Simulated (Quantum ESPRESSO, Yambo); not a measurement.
# PbO (P4/nmm): Bethe-Salpeter spectra with Yambo, part 2 of 5

Aim: the absorption spectrum of PbO (P4/nmm) with electron-hole interaction, and what each part of the kernel does.

Quantum ESPRESSO 7.5 and Yambo 5.3.0; PBE and many-body steps on it, plane waves. Known limits of the many-body steps: not at the basis limit; no spin-orbit coupling; coarse k mesh; bindings not settled in the k mesh.

So far. Step 4 (Screening and self-energy, 4×4×2 mesh, 145 bands …): The gap on the mesh goes from 1.14 eV to 1.21 eV, a correction of +0.07 eV. Step 5 (Empty states on the mesh, 4×4×2 mesh, 46 bands): On this mesh the gap is 1.140 eV.

The database entry behind the starting cell differs from later determinations by our own check (c about 1 % long), so it need not match the best structure at ambient conditions.

**7. Excitons**

Optical absorption needs the electron-hole interaction, solved here in a basis of vertical transitions on the mesh.

This step: Bethe-Salpeter equation on PBE with a scissors shift, plane waves, norm-conserving pseudopotentials.

The input, bse3.in:

```
optics
bss
bse
em1s
dipoles
rim_cut
RandQpts= 1000000
RandGvec= 1 RL
Chimod= "HARTREE"
BSKmod= "SEX"
BSEmod= "resonant"
BSSmod= "d"
BSENGexx= 20 Ry
BSENGBlk= 4 Ry
% BSEQptR
 1 | 1 |
%
% BSEBands
 25 | 32 |
%
% BEnRange
 0 | 4 | eV
%
% BDmRange
 0.1 | 0.1 | eV
%
BEnSteps= 81
% BLongDir
 1 | 0 | 0 |
%
% BndsRnXs
 9 | 46 |
%
NGsBlkXs= 4 Ry
% LongDrXs
 1 | 1 | 1 |
%
% KfnQP_E
 -0.044 | 1.0 | 1.0 |
%
WRbsWF
FFTGvecs= 34 Ry
```

Command:

```
> OMP_NUM_THREADS=1 mpirun -n 4 yambo -F bse3.in -J bse3 -C bse3 > bse3.log
```

Log:

```text
 Yambo, version 5.3.0

 [02] CORE Variables Setup
 =========================

  [... cell, symmetries and grids as in the set-up ...]

  [02.05] Energies & Occupations
  ==============================

  [X] === General ===
  [X] Electronic Temperature                        :  0.000000  0.000000 [eV K]
  [X] Bosonic    Temperature                        :  0.000000  0.000000 [eV K]
  [X] Finite Temperature mode                       : no
  [X] El. density                                   :  0.70435E+24 [cm-3]
  [X] Fermi Level                                   :  10.49034 [eV]

  [X] === Gaps and Widths ===
  [X] Conduction Band Min                           :  1.140379 [eV]
  [X] Valence Band Max                              :  0.000000 [eV]
  [X] Filled Bands                                  :  28
  [X] Empty Bands                                   :   29   46
  [X] Direct Gap                                    :  2.139783 [eV]
  [X] Direct Gap localized at k                     :  11
  [X] Indirect Gap                                  :  1.140379 [eV]
  [X] Indirect Gap between kpts                     :   1  11
  [X] Last valence band width                       :  1.733880 [eV]
  [X] 1st conduction band width                     :  2.397823 [eV]

 [03] Transferred momenta grid and indexing
 ==========================================

 [BZ sampling] Q-grid is User defined and/or read from the database

 IBZ Q-points                                      :  12
 BZ  Q-points                                      :   32

 K/Q-points units:
 rlu = crystal or reduced units; cc = cartesian coordinates; iku = interal k-units

 Q [ 1]         [rlu]:  0.000000  0.000000  0.000000
 Q [ 2]         [rlu]:  0.000000  0.000000 -0.500000
 Q [ 3]         [rlu]:  0.000000  0.250000  0.000000
 Q [ 4]         [rlu]:  0.000000  0.250000 -0.500000
 Q [ 5]         [rlu]:  0.000000 -0.500000  0.000000
 Q [ 6]         [rlu]:  0.000000 -0.500000 -0.500000
 Q [ 7]         [rlu]:  0.250000  0.250000  0.000000
 Q [ 8]         [rlu]:  0.250000  0.250000 -0.500000
 Q [ 9]         [rlu]:  0.250000 -0.500000  0.000000
 Q [10]         [rlu]:  0.250000 -0.500000 -0.500000
 Q [11]         [rlu]: -0.500000 -0.500000  0.000000
 Q [12]         [rlu]: -0.500000 -0.500000 -0.500000

  [03.01] X + BSE indexes
  =======================

   [03.01.01] Sigma indexes
   ========================

 [04] Coloumb potential Random Integration (RIM)
 ===============================================

  [04.01] RIM initialization
  ==========================

  * Diagonal components only detected *

  8 x (sBL volume)        :  0.115581 [a.u.]
  sBZ random points       :  1000000
  Points outside the sBZ  :   7992674
  RL volume               :  0.462322 [a.u.]
  Integrated volume       :  0.462746 [a.u.]

  [04.02] RIM integrals
  =====================

  Gamma point sphere radius             :  0.088358 [a.u.]
  Points outside the sphere             :   799859
  [Int_sBZ(q=0) 1/q^2]*(Vol_sBZ)^(-1/3) =:  7.508321
                                 should be <:  7.795600

  Summary of Coulomb integrals for non-metallic bands |Q|[au] RIM/Bare

  Q [1] 0.100000E-4 0.963149 * Q [3] 0.209906 0.939180
  Q [7] 0.296853 0.985912 * Q [2] 0.327901 1.190425
  Q [4] 0.389333 1.098551 * Q [5] 0.419813 0.988250
  Q [8] 0.442313 1.058096 * Q [9] 0.469365 0.992508
  Q [6] 0.532693 1.023701 * Q [10] 0.572558 1.017510
  Q [11] 0.593705 0.996346 * Q [12] 0.678237 1.008321

 [05] External/Internal QP corrections
 =====================================

 [QP_apply] Action to be applied: USER defined scissor

  [05.01]  QP corrections report
  ==============================

  [K+QP] === General ===
  [K+QP] Electronic Temperature                     :  0.000000  0.000000 [eV K]
  [K+QP] Bosonic    Temperature                     :  0.000000  0.000000 [eV K]
  [K+QP] Finite Temperature mode                    : no
  [K+QP] El. density                                :  0.70435E+24 [cm-3]
[...]

 [11] Game Over & Game summary
```

Numbers from this step:

```
transitions in the window                                      : 512
direct gap of the transition levels                            : 2.096 eV
lowest state                                                   : 1.721 eV
first strong exciton (over a fiftieth of the strongest listed) : 1.721 eV
binding of the lowest state below the direct gap               : 0.3745 eV
Coulomb term of one mesh cell                                  : 0.4543 eV
```

The binding is 0.82 times the screened Coulomb term of one mesh cell (0.45 eV), so it is not shown settled.

The lowest state lies at 1.721 eV, 0.374 eV under the direct gap.

Lines within 3 meV are set at the lowest of them, and the highest group, which the list may cut short, is left out. Lines of the exciton spectrum (strongest = 100):

| position (eV) | lines merged | strength, relative |
| --- | --- | --- |
| 1.721 | 2 | 39 |
| 1.727 | 2 | 0.4 |
| 2.010 | 1 | 0.0 |
| 2.484 | 1 | 31 |
| 2.490 | 1 | 30 |
| 2.498 | 1 | 0.7 |
| 2.505 | 1 | 0.1 |
| 2.780 | 1 | 0.0 |
| 2.877 | 1 | 0.0 |
| 2.901 | 2 | 0.0 |
| 2.991 | 1 | 0.0 |
| 3.034 | 2 | 100 |
| 3.040 | 1 | 0.0 |
| 3.057 | 1 | 0.0 |
| 3.136 | 1 | 0.0 |
| 3.147 | 2 | 72 |
| 3.166 | 1 | 0.0 |

Field along x; broadening 0.1 eV; transition window only. Limits: finite bands, cutoff and mesh; no spin-orbit coupling; coarse k mesh; exciton not shown settled in the k mesh. The ε₂ by photon energy; read off at these points:

| photon energy (eV) | BSE | no electron-hole interaction |
| --- | --- | --- |
| 0.00 | 0.108 | 0.0722 |
| 0.15 | 0.121 | 0.0791 |
| 0.30 | 0.137 | 0.0872 |
| 0.40 | 0.150 | 0.0935 |
| 0.55 | 0.173 | 0.104 |
| 0.70 | 0.205 | 0.118 |
| 0.85 | 0.248 | 0.135 |
| 0.95 | 0.287 | 0.148 |
| 1.10 | 0.375 | 0.175 |
| 1.25 | 0.533 | 0.212 |
| 1.40 | 0.889 | 0.267 |
| 1.50 | 1.48 | 0.323 |
| 1.65 | 4.92 | 0.467 |
| 1.70 | 7.01 | 0.547 |
| 1.80 | 4.86 | 0.814 |
| 1.95 | 1.87 | 2.10 |
| 2.05 | 1.58 | 5.02 |
| 2.20 | 2.07 | 3.15 |
| 2.35 | 4.80 | 1.35 |
| 2.50 | 12.1 | 1.26 |
| 2.60 | 6.60 | 1.66 |
| 2.75 | 4.74 | 4.28 |
| 2.90 | 9.72 | 6.96 |
| 3.05 | 26.2 | 3.00 |
| 3.15 | 24.5 | 2.99 |
| 3.30 | 15.7 | 5.95 |
| 3.45 | 12.6 | 14.5 |
| 3.60 | 11.9 | 16.3 |
| 3.70 | 7.41 | 16.5 |
| 3.85 | 3.34 | 16.0 |
| 4.00 | 2.49 | 13.2 |

**8. Triplet (no exchange term)**

bse4.in, as its differences from bse3.in of step 7:

```diff
@@ -12,3 +12,3 @@
 BSSmod= "d"
-BSENGexx= 20 Ry
+BSENGexx= 1 RL
 BSENGBlk= 4 Ry
```

Command:

```
> OMP_NUM_THREADS=1 mpirun -n 4 yambo -F bse4.in -J bse4,bse3_W -C bse4 > bse4.log
```

Log:

```text
 Yambo, version 5.3.0

 [02] CORE Variables Setup
 =========================

  [... cell, symmetries and grids as in the set-up ...]

  [02.05] Energies & Occupations
  ==============================

  [X] === General ===
  [X] Electronic Temperature                        :  0.000000  0.000000 [eV K]
  [X] Bosonic    Temperature                        :  0.000000  0.000000 [eV K]
  [X] Finite Temperature mode                       : no
  [X] El. density                                   :  0.70435E+24 [cm-3]
  [X] Fermi Level                                   :  10.49034 [eV]

  [X] === Gaps and Widths ===
  [X] Conduction Band Min                           :  1.140379 [eV]
  [X] Valence Band Max                              :  0.000000 [eV]
  [X] Filled Bands                                  :  28
  [X] Empty Bands                                   :   29   46
  [X] Direct Gap                                    :  2.139783 [eV]
  [X] Direct Gap localized at k                     :  11
  [X] Indirect Gap                                  :  1.140379 [eV]
  [X] Indirect Gap between kpts                     :   1  11
  [X] Last valence band width                       :  1.733880 [eV]
  [X] 1st conduction band width                     :  2.397823 [eV]

 [03] Transferred momenta grid and indexing
 ==========================================

 IBZ Q-points                                      :  12
 BZ  Q-points                                      :   32

 K/Q-points units:
 rlu = crystal or reduced units; cc = cartesian coordinates; iku = interal k-units

 Q [ 1]         [rlu]:  0.000000  0.000000  0.000000
 Q [ 2]         [rlu]:  0.000000  0.000000 -0.500000
 Q [ 3]         [rlu]:  0.000000  0.250000  0.000000
[...]

 [11] Game Over & Game summary
[key lines of the parts left out:]
```

The lowest triplet lies at 1.711 eV; without spin-orbit coupling triplets are dark, so no spectrum is read.

**9. Empty states on the mesh, 4×4×4 mesh, 46 bands**

This step: Quantum ESPRESSO 7.5; DFT, PBE, plane waves, norm-conserving pseudopotentials.

The input, pw.in:

```
&control
  calculation = 'nscf'
  prefix = 'x'
  outdir = 'o'
  pseudo_dir = 'pseudo'
/
&system
  ibrav = 0
  nat = 4
  ntyp = 2
  ecutwfc = 76.0
  nbnd = 46
  force_symmorphic = .true.
/
&electrons
  conv_thr = 1e-9
  electron_maxstep = 80
  diago_full_acc = .true.
  diago_thr_init = 5e-6
/
ATOMIC_SPECIES
  Pb 207.2 Pb.upf
  O 15.999 O.upf
CELL_PARAMETERS angstrom
  3.9600000000 0.0000000000 0.0000000000
  0.0000000000 3.9600000000 0.0000000000
  0.0000000000 0.0000000000 5.0700000000
ATOMIC_POSITIONS crystal
  Pb 0.0000000000 0.5000000000 0.2385140000
  Pb 0.5000000000 0.0000000000 0.7614860000
  O 0.0000000000 0.0000000000 0.0000000000
  O 0.5000000000 0.5000000000 0.0000000000
K_POINTS automatic
  4 4 4 0 0 0
```

Command:

```
> OMP_NUM_THREADS=1 mpirun -n 4 pw.x -nk 4 -in pw.in > pw.out
```

Log:

```text
[banner, memory and clock lines left out]
Program PWSCF v.7.5 starts

     Atomic positions and unit cell read from directory:
     o/x.save/

     Message from routine setup:
     using ibrav=0 with symmetry is DISCOURAGED, use correct ibrav instead

     G-vector sticks info

     bravais-lattice index     =            0
     lattice parameter (alat)  =       7.4833  a.u.
     unit-cell volume          =     536.5311 (a.u.)^3
     number of atoms/cell      =            4
     number of atomic types    =            2
     number of electrons       =        56.00
[...]
25.2998  25.3050  26.5631  26.5710  26.5710  27.2027

          k = 0.0000 0.0000-0.3905 (  6026 PWs)   bands (ev):

  -128.2831-128.2829 -69.9772 -69.9772 -69.9770 -69.9770 -69.9733 -69.9730
[...]
8.7279   8.8571   8.8571   9.4097  12.5985  14.4710  14.4710  14.8306
    19.1286  19.1286  19.2239  19.3177  22.7410  24.3967  24.6591  25.2724
    25.2724  25.6414  26.2354  26.2354  26.3107  28.3740

          k = 0.0000 0.2500 0.0000 (  6009 PWs)   bands (ev):

     [... further k-points ...]

     highest occupied, lowest unoccupied level (ev):    10.4903   11.6307

     XML data file, pseudopotentials, collected wavefunctions
```

Run time: 9.2 s. Hardware: 4 MPI ranks; peak memory 0.33 GiB; 36 s of CPU time.

This step gave:

```
gap                                                           : 1.140 eV
k of the valence top                                          : 0, 0, 0
k of the conduction bottom                                    : -0.5, -0.5, 0
least direct gap                                              : 2.140 eV
k points computed                                             : 18
lowest point of the top converged band, above the valence top : 16.71 eV
```

On this mesh the gap is 1.140 eV.

**10. Conversion and set-up**

This step: Yambo 5.3.0; conversion and set-up on PBE, plane waves, norm-conserving pseudopotentials.

Command:

```
> (cd o/x.save; p2y > p2y.log; mv SAVE ../..); yambo > setup.log
```

Log:

```text
 Yambo, version 5.3.0

 [02] CORE Variables Setup
 =========================

  [02.01] Unit cells
  ==================

  Cell kind             :  Unknown
  Atoms in the cell     :  Pb  O
  number of Pb atoms    :  2
  number of O  atoms    :  2

  List of atomic masses
  Mass of Pb    :  207.2000
  Mass of O     :  15.99900

  List of atomic coordinates    : [cc]
  Pb1       :  0.000000  3.741658  2.285182  order 1
  Pb2       :  3.741658  0.000000  7.295730  order 2
  O1       :  0.000000  0.000000  0.000000  order 3
  O2       :  3.741658  3.741658  0.000000  order 4

[...]
K/Q-points units:
 rlu = crystal or reduced units; cc = cartesian coordinates; iku = interal k-units

 Q [ 1]         [rlu]:  0.000000  0.000000  0.000000
 Q [ 2]         [rlu]:  0.000000  0.000000  0.250000
 Q [ 3]         [rlu]:  0.000000  0.000000 -0.500000
[...]
Q [ 8]         [rlu]:  0.000000 -0.500000  0.250000
 Q [ 9]         [rlu]:  0.000000 -0.500000 -0.500000
 Q [10]         [rlu]:  0.250000  0.250000  0.000000
     [... 6 further rows ...]
 Q [17]         [rlu]: -0.500000 -0.500000  0.250000
 Q [18]         [rlu]: -0.500000 -0.500000 -0.500000

  [03.01] X indexes
  =================

   [03.01.01] Sigma indexes
   ========================

 [06] Game Over & Game summary
```

(Part 2 of 5 ends here.)

[Paths, hosts, dates, memory and timing lines, banners, echoed tables and standing remarks are left out of the program output.]

[Logs are printed without paths, hosts, clocks, repeated set-up lines and the standing remarks that a program may print on its own settings, such as how far it seeks lower states.]

[Runs of the session that timed out or met a known fault of the program may be left out.]

[Hosts, paths, dates, database ids (printed as entryN), source tags and the programs' standing remarks are cut or masked in the printed files.]
